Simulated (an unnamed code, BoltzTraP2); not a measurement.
# Strain and the band edges of KNdTe2

What does a small strain do to the gap and valleys of KNdTe2?

Calculated with the unnamed code; DFT PBEsol+U, scalar-relativistic, plane waves, PAW.

In doubt: a part-filled 4f shell, where there is one, can sit in one of many states, so energies may not be the lowest and differences between runs may mislead; derivatives with an open 4f shell can jump between states (steps 2, 4, 5, 6, 7), which bears on forces and vibrations.

### Step 1. Set-up

The structure is trigonal, space group R-3m (No. 166). The conventional cell has a = 4.578 Å, b = 4.578 Å, c = 24.439 Å, α = 90.00°, β = 90.00°, γ = 120.00°. Nearest to K lie 6 Te at 3.52 Å. Nearest to Nd lie 6 Te at 3.17 Å. Te has 3 Nd at 3.17 Å and 3 K at 3.52 Å nearest. Farther neighbours and most contacts between anions are not listed.

### Step 2. The cell as tabulated

The cell keeps its given size, so that the results do not carry the functional's error in volume. The ions relax in it.

Contents of input.yaml:

```yaml
crystal:
  lattice:
    - [2.28915, 1.321641, 8.146333]
    - [-2.28915, 1.321641, 8.146333]
    - [0.0, -2.643283, 8.146333]
  atoms:
    - { symbol: K, position: [0.5, 0.5, 0.5] }
    - { symbol: Nd, position: [1.0, 0.0, 0.0], spin: 3.35 }
    - { symbol: Te, position: [0.26155, 0.26155, 0.26155] }
    - { symbol: Te, position: [0.73845, 0.73845, 0.73845] }
kpoints:
  mp_grid: { grid: [9, 9, 9] }
hamiltonian:
  xc: pbesol
  hubbard: { sites: [{ species: Nd, l: f, u_eff: 5.0 }] }
scf:
  occupations: { method: gaussian, width: 0.02 }
output:
  forces: true
  stress: true
  eigenvalues: true
  populations: true
  write_density: true
  write_potential: true
  elf: true
  volumetric_format: npy
magnetization:
  spin_polarized: true
relax:
  adjacent_minimum: "off"
  f_tol: 0.001
  max_steps: 60
```

Launch:

```console
$ dft run input.yaml --threads 2 --pin off --max-ram 5120MiB --backend cpu --events-out ev --progress --plain --runs-dir out
```

Numbers of over 12 decimals in the logs are rounded to 6 here.

The log of the run:

```text
[...]
- { symbol: Nd, position: [1.0, 0.0, 0.0] }
    - { symbol: Te, position: [0.262490, 0.262490, 0.262490] }
    - { symbol: Te, position: [0.737510, 0.737510, 0.737510] }
--- Löwdin populations: 4 sites ---
  site symbol       q [e]    m [muB]
     0      K      8.2985    -0.0034
     1     Nd     13.8627     3.1005
     2     Te     16.3558    -0.0604
     3     Te     16.3558    -0.0604
  spilling = 0.002312 (of n_electrons = 55.000000)
[key lines of the parts left out:]
SCF converged after 8 iterations
Magnetization: 3.0000 μB (29.0000 up, 26.0000 down)
Free energy (F): -22559.256362 eV
Fermi energy:    7.232821 eV
P = ⅓ Tr σ = -0.5864 GPa (-5.864 kbar)
```

It took 64 s on 2 threads of AMD EPYC 9R45, shared host; peak memory 1.3 GiB; 2.1 min of CPU time.

Step by step:

```tsv
step	energy less that of the first step (eV)	largest force component (eV/Å)
1	0.0000	0.1242
2	-0.0022	0.0602
3	-0.0029	0.0002
4	-0.0029	0.0002
```

Forces are held to the 12 operations that the run works with; a distortion that breaks them can't arise in this run.

The atoms that moved most (Å):

```tsv
atom	dx	dy	dz	length
Te3	0.000	0.000	0.023	0.023
Te4	0.000	0.000	-0.023	0.023
```

Final coordinates:

```xyz
4
Lattice="2.2891 1.3216 8.1463 -2.2891 1.3216 8.1463 0.0000 -2.6433 8.1463" Properties=species:S:1:pos:R:3 pbc="T T T"
K     0.0000    0.0000   12.2195
Nd    2.2891    1.3216    8.1463
Te    0.0000    0.0000    6.4150
Te    0.0000    0.0000   18.0240
```

Numbers from this step:

| Quantity | Value |
| --- | --- |
| free energy | -22559.2564 eV |
| magnetization | 3.000 μB |
| absolute magnetization | 3.225 μB |
| site moments | -0.004030, 3.038, -0.03643, -0.03643 μB |
| pressure | -0.5864 GPa |
| energy per atom | -5639.8141 eV |
| volume per atom | 36.97 Å³ |
| gap by spin | 1.035, 1.457 eV |
| VBM k | 0, 0, 0 |
| CBM k | 0.2222, 0.4444, -0.2222 |
| gap on the ground-state mesh | 1.035 eV |
| direct gap on the ground-state mesh | 1.167 eV |

The relaxation ends 0.7 meV an atom lower, with a largest force component of 2.3e-4 eV/Å.

### Step 3. Effective masses

The curvature is taken from levels at small steps around each extremum, in 13 directions and at two step lengths.

Contents of input.yaml:

```yaml
crystal:
  lattice:
    - [2.2891499694, 1.3216411844, 8.146333027]
    - [-2.2891499694, 1.3216411844, 8.146333027]
    - [0.0, -2.6432828687, 8.1463329459]
  atoms:
    - { symbol: K, position: [0.5, 0.5, 0.5] }
    - { symbol: Nd, position: [1.0, 0.0, 0.0], spin: 3.34 }
    - { symbol: Te, position: [0.2624902269, 0.2624902269, 0.2624902269] }
    - { symbol: Te, position: [0.7375097731, 0.7375097731, 0.7375097731] }
kpoints:
  mp_grid: { grid: [9, 9, 9] }
hamiltonian:
  xc: pbesol
  hubbard: { sites: [{ species: Nd, l: f, u_eff: 5.0 }] }
scf:
  occupations: { method: gaussian, width: 0.01 }
  n_extra_bands: 10
output:
  eigenvalues: true
  populations: true
  eigenstates:
    kpoints:
      - [0.0, 0.0, -0.5]
      - [0.002914636, -0.002914636, -0.5]
      - [0.001682766, 0.001682766, -0.503365532]
      - [0.010372233, 0.010372233, -0.489627767]
      - [0.003250854, -0.000871064, -0.502379791]
      - [0.000871064, -0.003250854, -0.497620209]
      - [0.009395236, 0.005273317, -0.492665724]
      - [-0.005273317, -0.009395236, -0.507334276]
      [... 151 more points cut here ...]
magnetization:
  spin_polarized: true
checkpoint:
  read: start.run
  write: ck
  compress: false
  write_wavefunctions: false
  write_every: 100000
```

The log of the run:

```text
[...]
k-point 124 ↓: bands = [... 24 lower, 6.1567, 6.4505, 8.9911, 9.2900, 9.3681, 9.4404, 9.4710, 9.5804, ... 6 higher]
Occupation matrices written to <dir>
--- Löwdin populations: 4 sites ---
  site symbol       q [e]    m [muB]
     0      K      8.2987    -0.0032
     1     Nd     13.8669     3.1087
     2     Te     16.3538    -0.0645
     3     Te     16.3538    -0.0645
  spilling = 0.002305 (of n_electrons = 55.000000)
[key lines of the parts left out:]
SCF converged after 2 iterations
Magnetization: 3.0000 μB (29.0000 up, 26.0000 down)
Free energy (F): -22559.302644 eV
Fermi energy:    7.254512 eV
```

It took 4 min on 2 threads; peak memory 4.4 GiB.

Numbers from this step:

```yaml
free_energy: -22559.3026 eV
absolute_magnetization: 3.232 μB
site_moments: -0.004185, 3.043, -0.03801, -0.03801 μB
energy_per_atom: -5639.8257 eV
gap_by_spin: 1.137, 1.472 eV
gap: 1.102 eV
gap_on_the_ground_state_mesh: 1.104 eV
direct_gap_on_the_ground_state_mesh: 1.289 eV
least_direct_gap_at_the_extrema: 1.314 eV
```

Principal masses from central differences at 0.008 and 0.03 1/Å; none where several bands meet, where no mass tensor could be fitted or where the gap at the point is too small for a parabola. Band extrema:

```tsv
band	point	k1	k2	k3	valleys in the zone	degeneracy	E - E_VBM (eV)	direct gap there (eV)	m1 (m_e)	m2 (m_e)	m3 (m_e)	DOS mass of one valley (m_e)	conductivity mass (m_e)	non-parabolicity (1/eV)
conduction	L	0	0	-0.5	3	1	1.102	1.781	11.9	35.8	45.6	26.9	22.5	-
conduction	T	-0.5	-0.5	-0.5	1	1	1.188	1.318	4.18	27	27.1	14.5	9.57	-
valence	Γ	0	0	0	1	2	0	1.314	-	-	-	-	-	-
```

The refined gap is 1.102 eV, within a few meV of the value on the ground-state mesh. Spin–orbit coupling is left out, and with these heavy atoms it can move the edges and change the masses.

### Step 4. Strained cell: uniform, +0.5 %

Uniform scaling of the cell gives the volume potentials and the stiffness against it.

The cell differs from the one that the last finished run ended in (a 8.564 → 8.607 Å, b 8.564 → 8.607 Å, c 8.564 → 8.607 Å).

Contents of input.yaml:

```yaml
crystal:
  lattice:
    - [2.3005957192, 1.3282493903, 8.1870646922]
    - [-2.3005957192, 1.3282493903, 8.1870646922]
    - [0.0, -2.6564992831, 8.1870646107]
  atoms:
    - { symbol: K, position: [0.5, 0.5, 0.5] }
    - { symbol: Nd, position: [1.0, 0.0, 0.0], spin: 3.34 }
    - { symbol: Te, position: [0.2624902269, 0.2624902269, 0.2624902269] }
    - { symbol: Te, position: [0.7375097731, 0.7375097731, 0.7375097731] }
kpoints:
  mp_grid: { grid: [6, 6, 6] }
hamiltonian:
  xc: pbesol
  hubbard: { sites: [{ species: Nd, l: f, u_eff: 5.0 }] }
scf:
  occupations: { method: gaussian, width: 0.01 }
  n_extra_bands: 8
output:
  forces: true
  stress: true
  eigenvalues: true
  populations: true
  eigenstates:
    kpoints:
      - [0.0, 0.0, 0.5]
      - [0.0, 0.5, 0.0]
      - [0.5, 0.0, 0.0]
      - [0.5, 0.5, 0.5]
      - [0.0, 0.0, 0.0]
  write_potential: true
  volumetric_format: npy
magnetization:
  spin_polarized: true
relax:
  adjacent_minimum: "off"
  f_tol: 0.002
  max_steps: 30
```

The log of the run:

```text
[...]
Crystal: 4 atoms, lattice volume = 150.106 Å³
Basis set: ecut = 420 eV, 2931 PW (Γ), FFT grids on a1−a2, a2, −a2+a3, exchange–correlation on 64×120×64 points (8 copies of the dense FFT grid, shifted against one another)
Bands: 36, of which v1, the nominal top of the filled ones, is band 28 counted from 1 (27 counted from 0)
[...]
- { symbol: Nd, position: [1.0, 0.0, 5.551115123125783e-17] }
    - { symbol: Te, position: [0.263029, 0.263029, 0.263029] }
    - { symbol: Te, position: [0.736971, 0.736971, 0.736971] }
--- Löwdin populations: 4 sites ---
  site symbol       q [e]    m [muB]
     0      K      8.2978    -0.0035
     1     Nd     13.8464     3.1021
     2     Te     16.3642    -0.0613
     3     Te     16.3642    -0.0613
  spilling = 0.002315 (of n_electrons = 55.000000)
[key lines of the parts left out:]
SCF converged after 3 iterations
Magnetization: 3.0000 μB (29.0000 up, 26.0000 down)
Free energy (F): -22559.243004 eV
Fermi energy:    7.060166 eV
P = ⅓ Tr σ = -0.9341 GPa (-9.341 kbar)
```

Elapsed: 25 s, on 2 threads; peak memory 0.83 GiB; 48 s of CPU time.

The steps of the relaxation:

```tsv
step	energy less that of the first step (eV)	largest force component (eV/Å)
1	0.0000	0.0694
2	-0.0007	0.0306
3	-0.0009	0.0001
4	-0.0009	0.0001
```

Forces are held to the 12 operations that the run works with; a distortion that breaks them can't arise in this run.

The atoms that moved most (Å):

```tsv
atom	dx	dy	dz	length
Te4	0.000	0.000	-0.013	0.013
Te3	0.000	0.000	0.013	0.013
```

Final coordinates:

```xyz
4
Lattice="2.3006 1.3282 8.1871 -2.3006 1.3282 8.1871 0.0000 -2.6565 8.1871" Properties=species:S:1:pos:R:3 pbc="T T T"
K     0.0000    0.0000   12.2806
Nd    2.3006    1.3282    8.1871
Te    0.0000    0.0000    6.4603
Te    0.0000    0.0000   18.1009
```

From the run's Fermi level; bands 1 to 55 are filled; both spin channels merged, filled and empty levels each in order. Levels at the listed points:

```tsv
k1	k2	k3	band 53 (eV)	band 54 (eV)	band 55 (eV)	band 56 (eV)	band 57 (eV)	band 58 (eV)
0	0	0.5	-1.624	-1.236	-1.158	0.5255	0.5345	0.6343
0	0.5	0	-1.624	-1.236	-1.158	0.5255	0.5345	0.6343
0.5	0	0	-1.624	-1.236	-1.158	0.5255	0.5345	0.6343
0.5	0.5	0.5	-0.6423	-0.621	-0.621	0.6174	0.6617	0.6617
0	0	0	-0.521	-0.5128	-0.5128	0.6498	0.6886	0.6886
```

The pressure is -0.93 GPa.

### Step 5. Strained cell: uniform, -0.5 %

The same strain reversed: the difference of the two runs gives the linear term.

The cell differs from the one that the last finished run ended in (a 8.607 → 8.522 Å, b 8.607 → 8.522 Å, c 8.607 → 8.522 Å).

Edit input.yaml of step 4 so:

```diff
@@ -2,5 +2,5 @@
   lattice:
-    - [2.3005957192, 1.3282493903, 8.1870646922]
-    - [-2.3005957192, 1.3282493903, 8.1870646922]
-    - [0.0, -2.6564992831, 8.1870646107]
+    - [2.2777042195, 1.3150329784, 8.1056013619]
+    - [-2.2777042195, 1.3150329784, 8.1056013619]
+    - [0.0, -2.6300664544, 8.1056012812]
   atoms:
```

The log of the run:

```text
[...]
Crystal: 4 atoms, lattice volume = 145.670 Å³
Basis set: ecut = 420 eV, 2871 PW (Γ), FFT grids on a1−a2, a2, −a2+a3, exchange–correlation on 64×120×64 points (8 copies of the dense FFT grid, shifted against one another)
Bands: 36, of which v1, the nominal top of the filled ones, is band 28 counted from 1 (27 counted from 0)
[...]
- { symbol: Te, position: [0.261970, 0.261970, 0.261970] }
    - { symbol: Te, position: [0.738030, 0.738030, 0.738030] }
--- Löwdin populations: 4 sites ---
  site symbol       q [e]    m [muB]
     0      K      8.2992    -0.0033
     1     Nd     13.8759     3.0997
     2     Te     16.3490    -0.0598
     3     Te     16.3490    -0.0598
  spilling = 0.002309 (of n_electrons = 55.000000)
[key lines of the parts left out:]
SCF converged after 3 iterations
Magnetization: 3.0000 μB (29.0000 up, 26.0000 down)
Free energy (F): -22559.258719 eV
Fermi energy:    7.411964 eV
P = ⅓ Tr σ = -0.1791 GPa (-1.791 kbar)
```

Run time: 27 s. Hardware: 2 threads; peak memory 0.82 GiB.

Relaxation path:

```tsv
step	energy less that of the first step (eV)	largest force component (eV/Å)
1	0.0000	0.0706
2	-0.0006	0.0373
3	-0.0009	0.0001
4	-0.0009	0.0001
```

Forces are held to the 12 operations that the run works with; a distortion that breaks them can't arise in this run.

The atoms that moved most (Å):

```tsv
atom	dx	dy	dz	length
Te4	0.000	0.000	0.013	0.013
Te3	0.000	0.000	-0.013	0.013
```

The relaxed structure:

```
K Nd Te
1.0
     2.27770    1.31503    8.10560
    -2.27770    1.31503    8.10560
     0.00000   -2.63007    8.10560
K Nd Te
1 1 2
Cartesian
  0.0000 0.0000 12.1584
  2.2777 1.3150 8.1056
  0.0000 0.0000 6.3703
  0.0000 0.0000 17.9465
```

From the run's Fermi level; bands 1 to 55 are filled; both spin channels merged, filled and empty levels each in order. Levels at the listed points:

```tsv
k1	k2	k3	band 53 (eV)	band 54 (eV)	band 55 (eV)	band 56 (eV)	band 57 (eV)	band 58 (eV)
0	0	0.5	-1.694	-1.265	-1.179	0.5381	0.5466	0.6509
0	0.5	0	-1.694	-1.265	-1.179	0.5381	0.5466	0.6509
0.5	0	0	-1.694	-1.265	-1.179	0.5381	0.5466	0.6509
0.5	0.5	0.5	-0.6766	-0.6488	-0.6488	0.6285	0.6751	0.6751
0	0	0	-0.5372	-0.524	-0.524	0.6604	0.706	0.706
```

The pressure is -0.18 GPa.

### Step 6. Strained cell: along x, +0.5 %

A stretch along x gives the potentials and stresses for that axis.

The cell differs from the one that the last finished run ended in (a 8.522 → 8.568 Å, b 8.522 → 8.568 Å, c 8.522 → 8.564 Å).

Edit input.yaml of step 5 so:

```diff
@@ -2,5 +2,5 @@
   lattice:
-    - [2.2777042195, 1.3150329784, 8.1056013619]
-    - [-2.2777042195, 1.3150329784, 8.1056013619]
-    - [0.0, -2.6300664544, 8.1056012812]
+    - [2.3005957192, 1.3216411844, 8.146333027]
+    - [-2.3005957192, 1.3216411844, 8.146333027]
+    - [0.0, -2.6432828687, 8.1463329459]
   atoms:
```

The log of the run:

```text
[...]
Crystal: 4 atoms, lattice volume = 148.617 Å³
Basis set: ecut = 420 eV, 2907 PW (Γ), FFT grids on a1−a2, a2, −a2+a3, exchange–correlation on 64×120×64 points (8 copies of the dense FFT grid, shifted against one another)
Bands: 36, of which v1, the nominal top of the filled ones, is band 28 counted from 1 (27 counted from 0)
[...]
- { symbol: Nd, position: [1.0, 0.0, 0.0] }
    - { symbol: Te, position: [0.262989, 0.262989, 0.262021] }
    - { symbol: Te, position: [0.737011, 0.737011, 0.737979] }
--- Löwdin populations: 4 sites ---
  site symbol       q [e]    m [muB]
     0      K      8.2985    -0.0034
     1     Nd     13.8552     3.1013
     2     Te     16.3595    -0.0608
     3     Te     16.3595    -0.0608
  spilling = 0.002314 (of n_electrons = 55.000000)
[key lines of the parts left out:]
SCF converged after 8 iterations
Magnetization: 3.0000 μB (29.0000 up, 26.0000 down)
Free energy (F): -22559.250343 eV
Fermi energy:    7.175061 eV
P = ⅓ Tr σ = -0.7002 GPa (-7.002 kbar)
```

Wall time 57 s (2 threads); peak memory 1.1 GiB; 1.8 min of CPU time.

Relaxation path:

```tsv
step	energy less that of the first step (eV)	largest force component (eV/Å)
1	0.0000	0.0227
2	-0.0001	0.0105
3	-0.0001	0.0004
4	-0.0001	0.0004
```

The run keeps the 4 symmetry operations that it works with, so distortions that break them were not tested.

The relaxed structure:

```xyz
4
Lattice="2.3006 1.3216 8.1463 -2.3006 1.3216 8.1463 0.0000 -2.6433 8.1463" Properties=species:S:1:pos:R:3 pbc="T T T"
K     0.0000    0.0000   12.2195
Nd    2.3006    1.3216    8.1463
Te    0.0000    0.0026    6.4193
Te    0.0000   -0.0026   18.0197
```

From the run's Fermi level; bands 1 to 55 are filled; both spin channels merged, filled and empty levels each in order. Levels at the listed points:

```tsv
k1	k2	k3	band 53 (eV)	band 54 (eV)	band 55 (eV)	band 56 (eV)	band 57 (eV)	band 58 (eV)
0	0	0.5	-1.637	-1.266	-1.187	0.5267	0.5383	0.6378
0	0.5	0	-1.65	-1.243	-1.163	0.5284	0.5364	0.6373
0.5	0	0	-1.65	-1.243	-1.163	0.5284	0.5364	0.6373
0.5	0.5	0.5	-0.6498	-0.6425	-0.6276	0.6193	0.6635	0.6642
0	0	0	-0.5276	-0.5214	-0.5132	0.6517	0.6914	0.6929
```

First to last step the energy falls by 0.000 eV; the largest move, 0.005 Å, is that of Te3 and 1 other atom alike.

### Step 7. Strained cell: along x, -0.5 %

The opposite sign, so that central differences cancel the even orders.

The cell differs from the one that the last finished run ended in (γ 31.2 → 30.9°; other edges change by under 0.2 %).

Edit input.yaml of step 6 so:

```diff
@@ -2,4 +2,4 @@
   lattice:
-    - [2.3005957192, 1.3216411844, 8.146333027]
-    - [-2.3005957192, 1.3216411844, 8.146333027]
+    - [2.2777042195, 1.3216411844, 8.146333027]
+    - [-2.2777042195, 1.3216411844, 8.146333027]
     - [0.0, -2.6432828687, 8.1463329459]
```

The log of the run:

```text
[...]
Crystal: 4 atoms, lattice volume = 147.138 Å³
Basis set: ecut = 420 eV, 2887 PW (Γ), FFT grids on a1−a2, a2, −a2+a3, exchange–correlation on 64×120×64 points (8 copies of the dense FFT grid, shifted against one another)
Bands: 36, of which v1, the nominal top of the filled ones, is band 28 counted from 1 (27 counted from 0)
[...]
- { symbol: Nd, position: [1.0, 0.0, 0.0] }
    - { symbol: Te, position: [0.261998, 0.261998, 0.262990] }
    - { symbol: Te, position: [0.738002, 0.738002, 0.737010] }
--- Löwdin populations: 4 sites ---
  site symbol       q [e]    m [muB]
     0      K      8.2986    -0.0034
     1     Nd     13.8667     3.1004
     2     Te     16.3538    -0.0603
     3     Te     16.3538    -0.0603
  spilling = 0.002309 (of n_electrons = 55.000000)
[key lines of the parts left out:]
SCF converged after 11 iterations
Magnetization: 3.0000 μB (29.0000 up, 26.0000 down)
Free energy (F): -22559.255523 eV
Fermi energy:    7.299266 eV
P = ⅓ Tr σ = -0.4375 GPa (-4.375 kbar)
```

Run time: 60 s. Hardware: 2 threads; peak memory 1.1 GiB.

Hardly anything moved in the relaxation; the energy changed by under 0.2 meV an atom.

From the run's Fermi level; bands 1 to 55 are filled; both spin channels merged, filled and empty levels each in order. Levels at the listed points:

```tsv
k1	k2	k3	band 53 (eV)	band 54 (eV)	band 55 (eV)	band 56 (eV)	band 57 (eV)	band 58 (eV)
0	0	0.5	-1.685	-1.24	-1.155	0.5317	0.537	0.6419
0	0.5	0	-1.673	-1.263	-1.18	0.5291	0.5396	0.6426
0.5	0	0	-1.673	-1.263	-1.18	0.5291	0.5396	0.6426
0.5	0.5	0.5	-0.6558	-0.6469	-0.632	0.6211	0.6668	0.6676
0	0	0	-0.5286	-0.5239	-0.5144	0.6529	0.6957	0.6975
```

(Continued in part 2 of 2.)

[Launcher and loader lines and one remark on files are left out of these logs.]

[Logs are printed without paths, hosts, clocks, repeated set-up lines and the standing remarks that a program may print on its own settings, such as how far it seeks lower states.]

[Hosts, paths, dates, database ids (printed as entryN), source tags and the programs' standing remarks are cut or masked in the printed files.]
